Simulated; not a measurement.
## What other settings do to the phonons of ThP (Fm-3m)

Which inputs matter for the phonons of ThP (Fm-3m), and which break the run?

Method: DFT PBEsol, scalar-relativistic, plane waves, PAW.

## (1) Set-up

It takes space group Fm-3m (No. 225, cubic). The conventional cell has a = 5.824 Å, b = 5.824 Å, c = 5.824 Å, α = 90.00°, β = 90.00°, γ = 90.00°. Nearest to Th lie 6 P at 2.91 Å. P has 6 Th at 2.91 Å nearest. Farther neighbours are not listed.

## (2) Modes at Γ

The zone centre comes first: it holds the modes that light can see, as far as symmetry allows. No field response is asked, since the mesh shows no gap.

Contents of input.yaml:

```yaml
crystal:
  lattice:
    - [0.0, 2.912, 2.912]
    - [2.912, 0.0, 2.912]
    - [2.912, 2.912, 0.0]
  atoms:
    - { symbol: Th, position: [0.5, 0.5, 0.5] }
    - { symbol: P, position: [0.0, 0.0, 0.0] }
kpoints:
  mp_grid: { grid: [12, 12, 12] }
hamiltonian:
  xc: pbesol
scf:
  occupations: { method: methfessel_paxton, width: 0.2 }
output:
  eigenvalues: true
phonons:
  method: dfpt
```

The run is started by

```bash
> dft run input.yaml --threads 4 --pin off --max-ram 16384MiB --backend cpu --events-out ev --progress --plain --runs-dir out
```

Numbers of over 12 decimals in the logs are rounded to 6 here.

Log:

```text
Engine: dft, x86_64-unknown-linux-gnu
Pseudopotentials: kind: paw
Pseudopotential: Th, paw, valence charge 12, recommended cutoff 420 eV (normal), Th.paw
Pseudopotential: P, paw, valence charge 5, recommended cutoff 420 eV (normal), P.paw
Functional definition: PBEsol
  exchange = pbesol_x
  correlation = pbesol_c
Crystal: 2 atoms, lattice volume = 49.386 Å³
Basis set: ecut = 420 eV, 941 PW (Γ), exchange–correlation on 60×60×60 points (8 copies of the dense FFT grid, shifted against one another)
Bands: 13, of which v1, the nominal top of the filled ones, is band 9 counted from 1 (8 counted from 0)
Symmetry: 48 space group operations
k-points: 163 of 1728 (irreducible under 8 space group operations, time reversal used)
Non-local potential: Th, projectors of the file, l = 0: 3, l = 1: 2, l = 2: 2, l = 3: 3
Non-local potential: P, projectors of the file, l = 0: 2, l = 1: 2, l = 2: 2
PAW form: soft (Blöchl's): semilocal exchange-correlation on the pseudo side does not see the compensation charge
PAW frozen core: Th, regenerated for the run's functional, and the local potential with it (the file was generated under x = pbe(κ = 0.804, μ = 0.219515), c = pbe(β = 0.066725))
PAW frozen core: P, regenerated for the run's functional, and the local potential with it (the file was generated under x = pbe(κ = 0.804, μ = 0.219515), c = pbe(β = 0.066725))
PAW one-centre angular grid: Th, 590 points (default); XC on 64 Gauss nodes
PAW one-centre angular grid: P, 110 points (default); XC on 64 Gauss nodes
Initial density: superposition of atomic densities (neutral atoms: chi_scale 0, normalization atom), corrected by the library's trained network
Initial wavefunctions: pseudopotential atomic-orbital guess
Functional: x = pbesol(κ = 0.804, μ = 0.123457), c = pbesol(β = 0.046)
SCF iter   1: F=—  HF=-13799.299931 eV  |F-HF|=—  |Δ(HF+E_count)|=         —  Δρ=2.83e-3  dr2=5.72e-3  ethr=1.77e-3  ⟨swp⟩=5.0  Hψ=11022  notcnv=0
preconditioner: auto → Kerker (q_TF=auto, 2.284 Å⁻¹)  [metal: Δε(μ)=0.029 eV  Ē_g=11.228 eV  σ=0.200 eV  W_gap=0.12  n_scr=14 (ndim 8)  ℏωp=20.5 eV  f_vac=0.000  D(μ)=0.91/eV (n_scr^D=0)]
SCF iter   2: F=—  HF=-13799.298028 eV  |F-HF|=—  |Δ(HF+E_count)|=   1.90e-3  S|Δr|=    0.00e0  Δρ=1.33e-3  dr2=1.07e-3  ethr=3.37e-5  ⟨swp⟩=2.4  Hψ=4861  notcnv=0
SCF iter   3: F=—  HF=-13799.297836 eV  |F-HF|=—  |Δ(HF+E_count)|=   1.92e-4  S|Δr|=    0.00e0  Δρ=2.93e-4  dr2=4.09e-5  ethr=6.29e-6  ⟨swp⟩=2.0  Hψ=2923  notcnv=0
SCF iter   4: F=—  HF=-13799.297829 eV  |F-HF|=—  |Δ(HF+E_count)|=   7.01e-6  S|Δr|=    0.00e0  Δρ=5.37e-5  dr2=1.66e-6  ethr=2.41e-7  ⟨swp⟩=2.5  Hψ=3266  notcnv=0
SCF iter   5: F=—  HF=-13799.297830 eV  |F-HF|=—  |Δ(HF+E_count)|=   7.27e-7  S|Δr|=    0.00e0  Δρ=1.65e-5  dr2=1.44e-7  ethr=9.77e-9  ⟨swp⟩=2.2  Hψ=2976  notcnv=0
SCF iter   6: F=—  HF=-13799.297830 eV  |F-HF|=—  |Δ(HF+E_count)|=   1.53e-8  S|Δr|=    0.00e0  Δρ=2.44e-6  dr2=2.35e-9  ethr=8.50e-10  ⟨swp⟩=1.9  Hψ=2614  notcnv=0
SCF iter   7: F=—  HF=-13799.297830 eV  |F-HF|=—  |Δ(HF+E_count)|=  7.60e-10  S|Δr|=    0.00e0  Δρ=3.76e-7  dr2=9.18e-11  ethr=1.38e-11  ⟨swp⟩=2.3  Hψ=3590  notcnv=0
SCF iter   8: F=-13799.297830 eV  HF=-13799.297830 eV  |F-HF|=7.28e-12  |Δ(HF+E_count)|=  3.64e-12  S|Δr|=    0.00e0  Δρ=9.15e-8  dr2=2.54e-12  ethr=1.00e-12  ⟨swp⟩=8.8  Hψ=12323  notcnv=0
SCF 1 converged in 8 iterations: F = -13799.297830 eV  dr2 = 2.54e-12
  greatest PAW one-centre occupation: 0.979 electrons in one spin orbital (limit 2), on the Th atom at site 0 (counted from 0), in its partial waves of l = 0
DFPT response loops at Γ: preconditioner auto → Kerker (q_TF=auto, 2.284 Å⁻¹) (partly filled bands, converged f_vac=0.000); β = 1.00, the filter's whole step (`scf.mixing.beta` (0.50) is not read by the response loops under this deck's `scf.mixing.preconditioner`; to damp them name `kerker` or `kerker_dos`, under which they read `scf.mixing.beta`, and type it under 1.00, their step now; both keys bind the ground state too); Broyden in place of MSR1
SCF converged after 8 iterations
Stability not checked: this state was not tested for a lower state beside it, because cold or Methfessel-Paxton smearing, or corrected tetrahedra, fill the levels in a way that the test cannot read (fill_not_monotonic; see scf.lower_state_search)
Free energy (F): -13799.297830 eV
Harris-Foulkes:  -13799.297830 eV  (|F-HF|=7.28e-12)
Internal energy: -13799.300282 eV  (E = F + TS)
E sigma→0 (E₀):  -13799.298443 eV
Entropy (-TS):   0.002452 eV (1.226 meV/atom)
Fermi energy:    13.058485 eV
--- Per-component energies (eV) ---
  E_band       = -0.298850
  E_kinetic    = 296.804236
  E_local      = -392.996411  (includes V_loc(G=0)·N_el)
  E_nonlocal   = 193.862868
  E_hartree    = 98.666673
  E_xc         = -448.415811
  E_vxc        = -240.295503  (∫ρ·V_xc dr)
  E_paw        = -12427.860474  (= ΣΔE_a)
  E_vpaw       = -55.007374  (= ΣTr[D̂ρ^β])
  E_aug_tail   = 0.000002  (compensation charges beyond the density's cutoff)
  E_ewald      = -1119.544790
  E_core_change = 0.183425  (= ΣΔE_core)
  E_smearing   = 0.002452  (= −TS)
  E_closure    = 0.000000  (closes the sum)
  Σ components = -13799.297830   (vs F -13799.297830, Δ=0.00e0)
--- Band table (eV; the first three rows and the last of 163) ---
  k-point 0: bands = [... 5 lower, 11.4287, 11.4287, 11.4287, 13.2101, 13.2101, 13.2101, 14.3158, 14.3521]
  k-point 1: bands = [... 5 lower, 11.0732, 11.2212, 11.2212, 13.1365, 13.3126, 13.3126, 14.5396, 14.5396]
  k-point 2: bands = [... 5 lower, 10.2932, 10.7762, 10.7762, 13.0794, 13.5815, 13.5815, 14.8994, 14.8994]
  k-point 162: bands = [... 5 lower, 9.5020, 10.8460, 10.8460, 13.6504, 13.6504, 15.2175, 15.2175, 15.3349]
--- Phonons (Γ-DFPT): 2 representative perturbations + reference, on 163 of 1728 k-points (Σ response iterations 6) ---
  k mesh reduced under 8 symmetry operations, with k and −k counted as one. Each operation leaves every solved perturbation unchanged. A smaller set is not used because it would not reduce the number of displacements times k-points to solve
  ASR residual: 8.132e-5 → 0.000e0 eV/Å²; symmetrization residual: 1.488e-6 eV/Å²
  ASR residual per site (eV/Å²): 8.13e-5 3.50e-5
  Γ frequencies (cm⁻¹): 0.00 0.00 0.00 282.89 282.89 282.89
  non-analytic LO–TO correction: not included (Born effective charges unavailable; polar crystals: no LO–TO splitting at Γ)
```

It took 3 s on 4 threads of AMD EPYC 9R45, shared host; peak memory 0.77 GiB.

Reading the cycles: dr2 is the Hartree energy of the density residual (eV), the measure of convergence; HF is the Harris–Foulkes estimate of the energy, which meets the free energy F at convergence.

This step gave:

```
volume per atom                                         : 24.69 Å³
gap on the k-mesh                                       : 0 eV
sum-rule residual before enforcement                    : 8.13e-5 eV/Å²
point group                                             : m-3m
highest optical mode at the zone centre (no LO-TO term) : 282.9 cm⁻¹
lowest optical zone-centre mode                         : 282.9 cm⁻¹
```

Patterns of degenerate modes are one choice out of their space. The modes at Γ (shares of kinetic energy by element, %):

```csv
mode,frequency (cm⁻¹),symmetry,Th %,P %
1,0.0,acoustic,88,12
2,0.0,acoustic,88,12
3,0.0,acoustic,88,12
4,282.9,T1u,12,88
5,282.9,T1u,12,88
6,282.9,T1u,12,88
```

Displacements in mode 5 (282.9 cm⁻¹), the largest set to 1:
```
Th1  0.00  0.00 -0.13
P2   0.00  0.00  1.00
```

Before it was imposed, the acoustic sum rule was missed by 8.1e-5 eV/Å². Small misses are needed for a sound result but don't prove that mesh and cutoff are converged. The lowest optical mode is real, 283 cm⁻¹.

## (3) Phonons on a q mesh

Stability and thermal properties need the whole zone. Linear response on a 4×4×4 q mesh gives force constants as far as a supercell of that size would.

input.yaml, as its differences from that of step 2:

```diff
@@ -18 +18,8 @@
   method: dfpt
+  qmesh: [4, 4, 4]
+  temperatures: { t_max: 400, t_step: 50 }
+  qpath:
+    path:
+      - [[0.0, 0.0, 0.0], [0.5, 0.0, 0.5], [0.625, 0.25, 0.625]]
+      - [[0.375, 0.375, 0.75], [0.0, 0.0, 0.0], [0.5, 0.5, 0.5], [0.5, 0.25, 0.75], [0.5, 0.0, 0.5]]
+    npoints: 10
```

Log:

```text
[...]
Crystal: 2 atoms, lattice volume = 49.386 Å³
Basis set: ecut = 420 eV, 941 PW (Γ), exchange–correlation on 60×60×60 points (8 copies of the dense FFT grid, shifted against one another)
Bands: 13, of which v1, the nominal top of the filled ones, is band 9 counted from 1 (8 counted from 0)
Symmetry: 48 space group operations
k-points: 72 of 1728
[...]
SCF iter   1: F=—  HF=-13799.299966 eV  |F-HF|=—  |Δ(HF+E_count)|=         —  Δρ=2.84e-3  dr2=5.73e-3  ethr=1.77e-3  ⟨swp⟩=5.1  Hψ=4873  notcnv=0
[...]
SCF iter   8: F=-13799.297830 eV  HF=-13799.297830 eV  |F-HF|=1.27e-11  |Δ(HF+E_count)|=  3.64e-12  S|Δr|=    0.00e0  Δρ=9.82e-8  dr2=2.87e-12  ethr=1.00e-12  ⟨swp⟩=8.9  Hψ=5455  notcnv=0
SCF 1 converged in 8 iterations: F = -13799.297830 eV  dr2 = 2.87e-12
[...]
phonons: the bands overlap, so this run is a metal and interpolates without the dipole-dipole term. If the crystal is really an insulator or semiconductor, its LO-TO splitting is missing
NSCF: frozen V_eff on 72 k-points
[...]
DFPT response loops at q = (0, 0, 0) (fractional): preconditioner auto → Kerker (q_TF=auto, 2.284 Å⁻¹) (partly filled bands, converged f_vac=0.000); β = 1.00, the filter's whole step (`scf.mixing.beta` (0.50) is not read by the response loops under this deck's `scf.mixing.preconditioner`; to damp them name `kerker` or `kerker_dos`, under which they read `scf.mixing.beta`, and type it under 1.00, their step now; both keys bind the ground state too); Broyden in place of MSR1
[...]
SCF converged after 8 iterations
[...]
Free energy (F): -13799.297830 eV
[...]
Internal energy: -13799.300282 eV  (E = F + TS)
E sigma→0 (E₀):  -13799.298443 eV
Entropy (-TS):   0.002452 eV (1.226 meV/atom)
Fermi energy:    13.058485 eV
[...]
--- Band table (eV; the first three rows and the last of 72) ---
  k-point 0: bands = [... 5 lower, 11.4287, 11.4287, 11.4287, 13.2101, 13.2101, 13.2101, 14.3158, 14.3521]
  k-point 1: bands = [... 5 lower, 11.0732, 11.2212, 11.2212, 13.1365, 13.3126, 13.3126, 14.5396, 14.5396]
  k-point 2: bands = [... 5 lower, 10.2932, 10.7762, 10.7762, 13.0794, 13.5815, 13.5815, 14.8994, 14.8994]
  k-point 71: bands = [... 5 lower, 9.5020, 10.8460, 10.8460, 13.6504, 13.6504, 15.2175, 15.2175, 15.3349]
--- Phonons (Γ-DFPT): 2 representative perturbations + reference (Σ response iterations 6) ---
  ASR residual: 7.911e-5 → 0.000e0 eV/Å²; symmetrization residual: 9.360e-7 eV/Å²
  ASR residual per site (eV/Å²): 7.91e-5 3.78e-5
  Γ frequencies (cm⁻¹): 0.00 0.00 0.00 282.89 282.89 282.89
--- Phonons (arbitrary-q DFPT): 8 irreducible q on the 4×4×4 mesh ---
  q = [0.0000, 0.0000, 0.0000] (star 1, of the zone-centre solve; hermiticity 2.33e-7, symmetrization 1.16e-13): -0.00 -0.00 0.00 282.89 282.89 282.89
  q = [0.0000, 0.0000, 0.2500] (star 8, 2 solved perturbations on 936 of 1728 k-point pairs; hermiticity 4.38e-7, symmetrization 8.09e-14): 69.42 69.42 87.03 278.60 278.60 283.13
[...]
q = [0.0000, 0.2500, 0.2500] (star 6, 4 solved perturbations in 1608 linear systems a pass and spin channel, the states on 510 of 1728 k-point pairs; hermiticity 2.73e-7, symmetrization 4.29e-14): 50.87 50.87 99.25 270.35 270.35 284.69
[...]
sum rule: each row above includes the acoustic sum rule's correction from the zone centre's row sums; it moved no ω² by more than (0.58 cm⁻¹)²
  mesh force constants: q→R imaginary residual 4.59e-18; ASR residual 7.911e-5 → 0.000e0 eV/Å²; symmetrization residual 7.105e-15 eV/Å²
  interpolated dispersion: 62 rows × 6 modes
  density of states and harmonic sums: on the 20×20×20 q-mesh, interpolated from the force constants of a 4×4×4 supercell (no non-analytic term)
  largest difference from the sums on the solved wave vectors: F 3.95e-3 eV, S 1.39e-5 and C_V 4.01e-6 eV/K
  zero-point energy: 0.067196 eV/cell   skipped modes (ω ≤ 0): 3   left out of the sums: 6.25e-5 of the cell's modes: C_V's classical limit lies that fraction below 3 k_B per atom; for a crystal, a wire or a layer, F and S can be off by more, and a phonons.interpolated_qmesh denser along its periods is the remedy for the sampling
```

Wall time 81 s (4 threads); peak memory 3.2 GiB.

This step gave:

- sum-rule residual before enforcement: 7.91e-5 eV/Å²
- lowest frequency on the path: 0 cm⁻¹
- highest frequency on the path or at a solved wavevector: 294.6 cm⁻¹
- mean frequency: 180.7 cm⁻¹
- Debye temperature (second moment): 379 K
- logarithmic mean frequency: 152.5 cm⁻¹
- lowest mode on the q mesh (acoustic modes at Γ apart): 50.87 cm⁻¹
- zero-point energy per atom: 33.6 meV
- heat capacity at 300 K: 23.10 J/(mol atoms K)
- vibrational entropy at 300 K: 33.70 J/(mol atoms K)
- edges of the widest gap between branches, on path and mesh: 111.7, 262 cm⁻¹

Frequencies (cm⁻¹) solved at each irreducible wavevector; negative means imaginary. Frequencies by wavevector, by row:

| q in reciprocal lattice units | star | mode 1 | mode 2 | mode 3 | mode 4 | mode 5 | mode 6 |
| --- | --- | --- | --- | --- | --- | --- | --- |
| 0 0 0 | 1 | 0 | 0 | 0 | 282.9 | 282.9 | 282.9 |
| 0 0 0.25 | 8 | 69.4 | 69.4 | 87 | 278.6 | 278.6 | 283.1 |
| 0 0 -0.5 | 4 | 95.4 | 95.4 | 111.7 | 268 | 268 | 294.6 |
| 0 0.25 0.25 | 6 | 50.9 | 50.9 | 99.2 | 270.4 | 270.4 | 284.7 |
| 0 0.25 -0.5 | 24 | 88.5 | 91 | 100.8 | 269 | 269.8 | 279.6 |
| 0 0.25 -0.25 | 12 | 69.3 | 94 | 107.3 | 262.5 | 275.2 | 288.1 |
| 0 -0.5 -0.5 | 3 | 78.5 | 78.5 | 95.1 | 267.1 | 267.1 | 268.9 |
| 0.25 -0.5 -0.25 | 6 | 87.7 | 87.7 | 101.3 | 267 | 267 | 281 |

Symmetry leaves 8 wavevectors to solve. The lowest mode among them, the acoustic zeros apart, lies at q = (0, 0.25, 0.25) and is real, 50.9 cm⁻¹.

## (4) Test: a supercell key

The change under test: a supercell key. Against the base run the input also has no q mesh and a cap on SCF iterations.

input.yaml, the sections that differ from step 3:

```yaml
scf:
  occupations: { method: methfessel_paxton, width: 0.2 }
  max_iter: 50
phonons:
  method: dfpt
  supercell: [2, 2, 2]
# crystal, kpoints, hamiltonian, output: as in step 3
```

Log:

```text
Error: invalid value for `phonons.supercell`: set with method: dfpt — a finite-displacement knob: the key is read under method: fd alone, which displaces atoms in that supercell; dfpt displaces nothing. How far the force constants reach is set under fd by supercell's repeats or qmesh's divisions, and under dfpt by the divisions of qmesh, the mesh of wave vectors that it solves, the costly one; without qmesh dfpt forms no density of states and no thermodynamic sums. Remove supercell
```

Elapsed: 0.02 s, on 4 threads; peak memory 0.043 GiB.

The input was rejected at the start.

The program's message: “Error: invalid value for `phonons.supercell`: set with method: dfpt — a finite-displacement knob: the key is read under method: fd alone, which displaces atoms in that supercell; dfpt displaces nothin …”

The fault put into the input: a supercell asked of linear response.

## (5) Test: listed wavevectors

The change under test: listed wavevectors. Wavevectors can be solved one by one, with no interpolation.

input.yaml, as its differences from that of step 4:

```diff
@@ -14,3 +14,2 @@
   occupations: { method: methfessel_paxton, width: 0.2 }
-  max_iter: 50
 output:
@@ -19,2 +18,2 @@
   method: dfpt
-  supercell: [2, 2, 2]
+  qpoints: [[0.5, 0, 0], [0.5, 0.5, 0], [0.25, 0, 0]]
```

Log:

```text
[...]
Crystal: 2 atoms, lattice volume = 49.386 Å³
Basis set: ecut = 420 eV, 941 PW (Γ), exchange–correlation on 60×60×60 points (8 copies of the dense FFT grid, shifted against one another)
Bands: 13, of which v1, the nominal top of the filled ones, is band 9 counted from 1 (8 counted from 0)
Symmetry: 48 space group operations
k-points: 72 of 1728
[...]
SCF iter   1: F=—  HF=-13799.299966 eV  |F-HF|=—  |Δ(HF+E_count)|=         —  Δρ=2.84e-3  dr2=5.73e-3  ethr=1.77e-3  ⟨swp⟩=5.1  Hψ=4873  notcnv=0
[...]
SCF iter   8: F=-13799.297830 eV  HF=-13799.297830 eV  |F-HF|=1.27e-11  |Δ(HF+E_count)|=  3.64e-12  S|Δr|=    0.00e0  Δρ=9.82e-8  dr2=2.87e-12  ethr=1.00e-12  ⟨swp⟩=8.9  Hψ=5455  notcnv=0
SCF 1 converged in 8 iterations: F = -13799.297830 eV  dr2 = 2.87e-12
[...]
SCF converged after 8 iterations
[...]
Free energy (F): -13799.297830 eV
[...]
Internal energy: -13799.300282 eV  (E = F + TS)
E sigma→0 (E₀):  -13799.298443 eV
Entropy (-TS):   0.002452 eV (1.226 meV/atom)
Fermi energy:    13.058485 eV
[...]
--- Band table (eV; the first three rows and the last of 72) ---
  k-point 0: bands = [... 5 lower, 11.4287, 11.4287, 11.4287, 13.2101, 13.2101, 13.2101, 14.3158, 14.3521]
  k-point 1: bands = [... 5 lower, 11.0732, 11.2212, 11.2212, 13.1365, 13.3126, 13.3126, 14.5396, 14.5396]
  k-point 2: bands = [... 5 lower, 10.2932, 10.7762, 10.7762, 13.0794, 13.5815, 13.5815, 14.8994, 14.8994]
  k-point 71: bands = [... 5 lower, 9.5020, 10.8460, 10.8460, 13.6504, 13.6504, 15.2175, 15.2175, 15.3349]
[...]
ASR residual: 7.911e-5 → 0.000e0 eV/Å²; symmetrization residual: 9.360e-7 eV/Å²
  ASR residual per site (eV/Å²): 7.91e-5 3.78e-5
  Γ frequencies (cm⁻¹): 0.00 0.00 0.00 282.89 282.89 282.89
[...]
--- Phonons (arbitrary-q DFPT): 3 explicit q-points ---
  q = [0.5, 0, 0] (2 solved perturbations on 476 of 1728 k-point pairs; hermiticity 1.58e-14, symmetrization 2.66e-14): 95.37 95.37 111.65 267.97 267.97 294.60
  q = [0.5, 0.5, 0] (4 solved perturbations in 886 linear systems a pass and spin channel, the states on 280 of 1728 k-point pairs; hermiticity 1.74e-7, symmetrization 3.01e-14): 78.52 78.52 95.06 267.08 267.08 268.94
[...]
```

Elapsed: 23 s, on 4 threads; peak memory 1.9 GiB; 87 s of CPU time.

Frequencies (cm⁻¹) solved at each listed wavevector; negative means imaginary. Points related by symmetry give equal rows. Frequencies by wavevector, by row:

```csv
q in reciprocal lattice units,mode 1,mode 2,mode 3,mode 4,mode 5,mode 6
0.5 0 0,95.4,95.4,111.7,268,268,294.6
0.5 0.5 0,78.5,78.5,95.1,267.1,267.1,268.9
0.25 0 0,69.4,69.4,87,278.6,278.6,283.1
```

Patterns of degenerate modes are one choice out of their space. The modes at Γ (shares of kinetic energy by element, %):

```csv
mode,frequency (cm⁻¹),symmetry,Th %,P %
1,0.0,acoustic,88,12
2,0.0,acoustic,88,12
3,0.0,acoustic,88,12
4,282.9,T1u,12,88
5,282.9,T1u,12,88
6,282.9,T1u,12,88
```

Solved one by one, the lowest modes are 95.4 cm⁻¹ at q = (0.5, 0, 0), 78.5 cm⁻¹ at q = (0.5, 0.5, 0) and 69.4 cm⁻¹ at q = (0.25, 0, 0).

## (6) What came out

```
highest optical mode at the zone centre (no LO-TO term), base               : 283 cm⁻¹
lowest optical zone-centre mode, base                                       : 283 cm⁻¹
highest optical mode at the zone centre (no LO-TO term), listed wavevectors : 283 cm⁻¹
lowest optical zone-centre mode, listed wavevectors                         : 283 cm⁻¹
```

With a supercell key the run was refused at the start: a supercell asked of linear response. Solved one by one, the lowest modes are 95.4 cm⁻¹ at q = (0.5, 0, 0), 78.5 cm⁻¹ at q = (0.5, 0.5, 0) and 69.4 cm⁻¹ at q = (0.25, 0, 0). The volume was held at that of the database entry and not relaxed, so the modes belong to a cell under -1.42 GPa at this level. With no gap, or one that is small against the smearing, the frequencies hang on the k mesh and the smearing, most of all near Kohn anomalies. The phonon runs are without spin polarisation, although the cell has an odd electron count. Spin-orbit coupling is left out, which can matter for the heavy elements here. These are harmonic frequencies at zero temperature: anharmonic shifts, linewidths and thermal expansion are left out.

[Logs are printed without paths, hosts, clocks, repeated set-up lines and the standing remarks that a program may print on its own settings, such as how far it seeks lower states.]

[Hosts, paths, dates, database ids (printed as entryN), source tags and the programs' standing remarks are cut or masked in the printed files.]
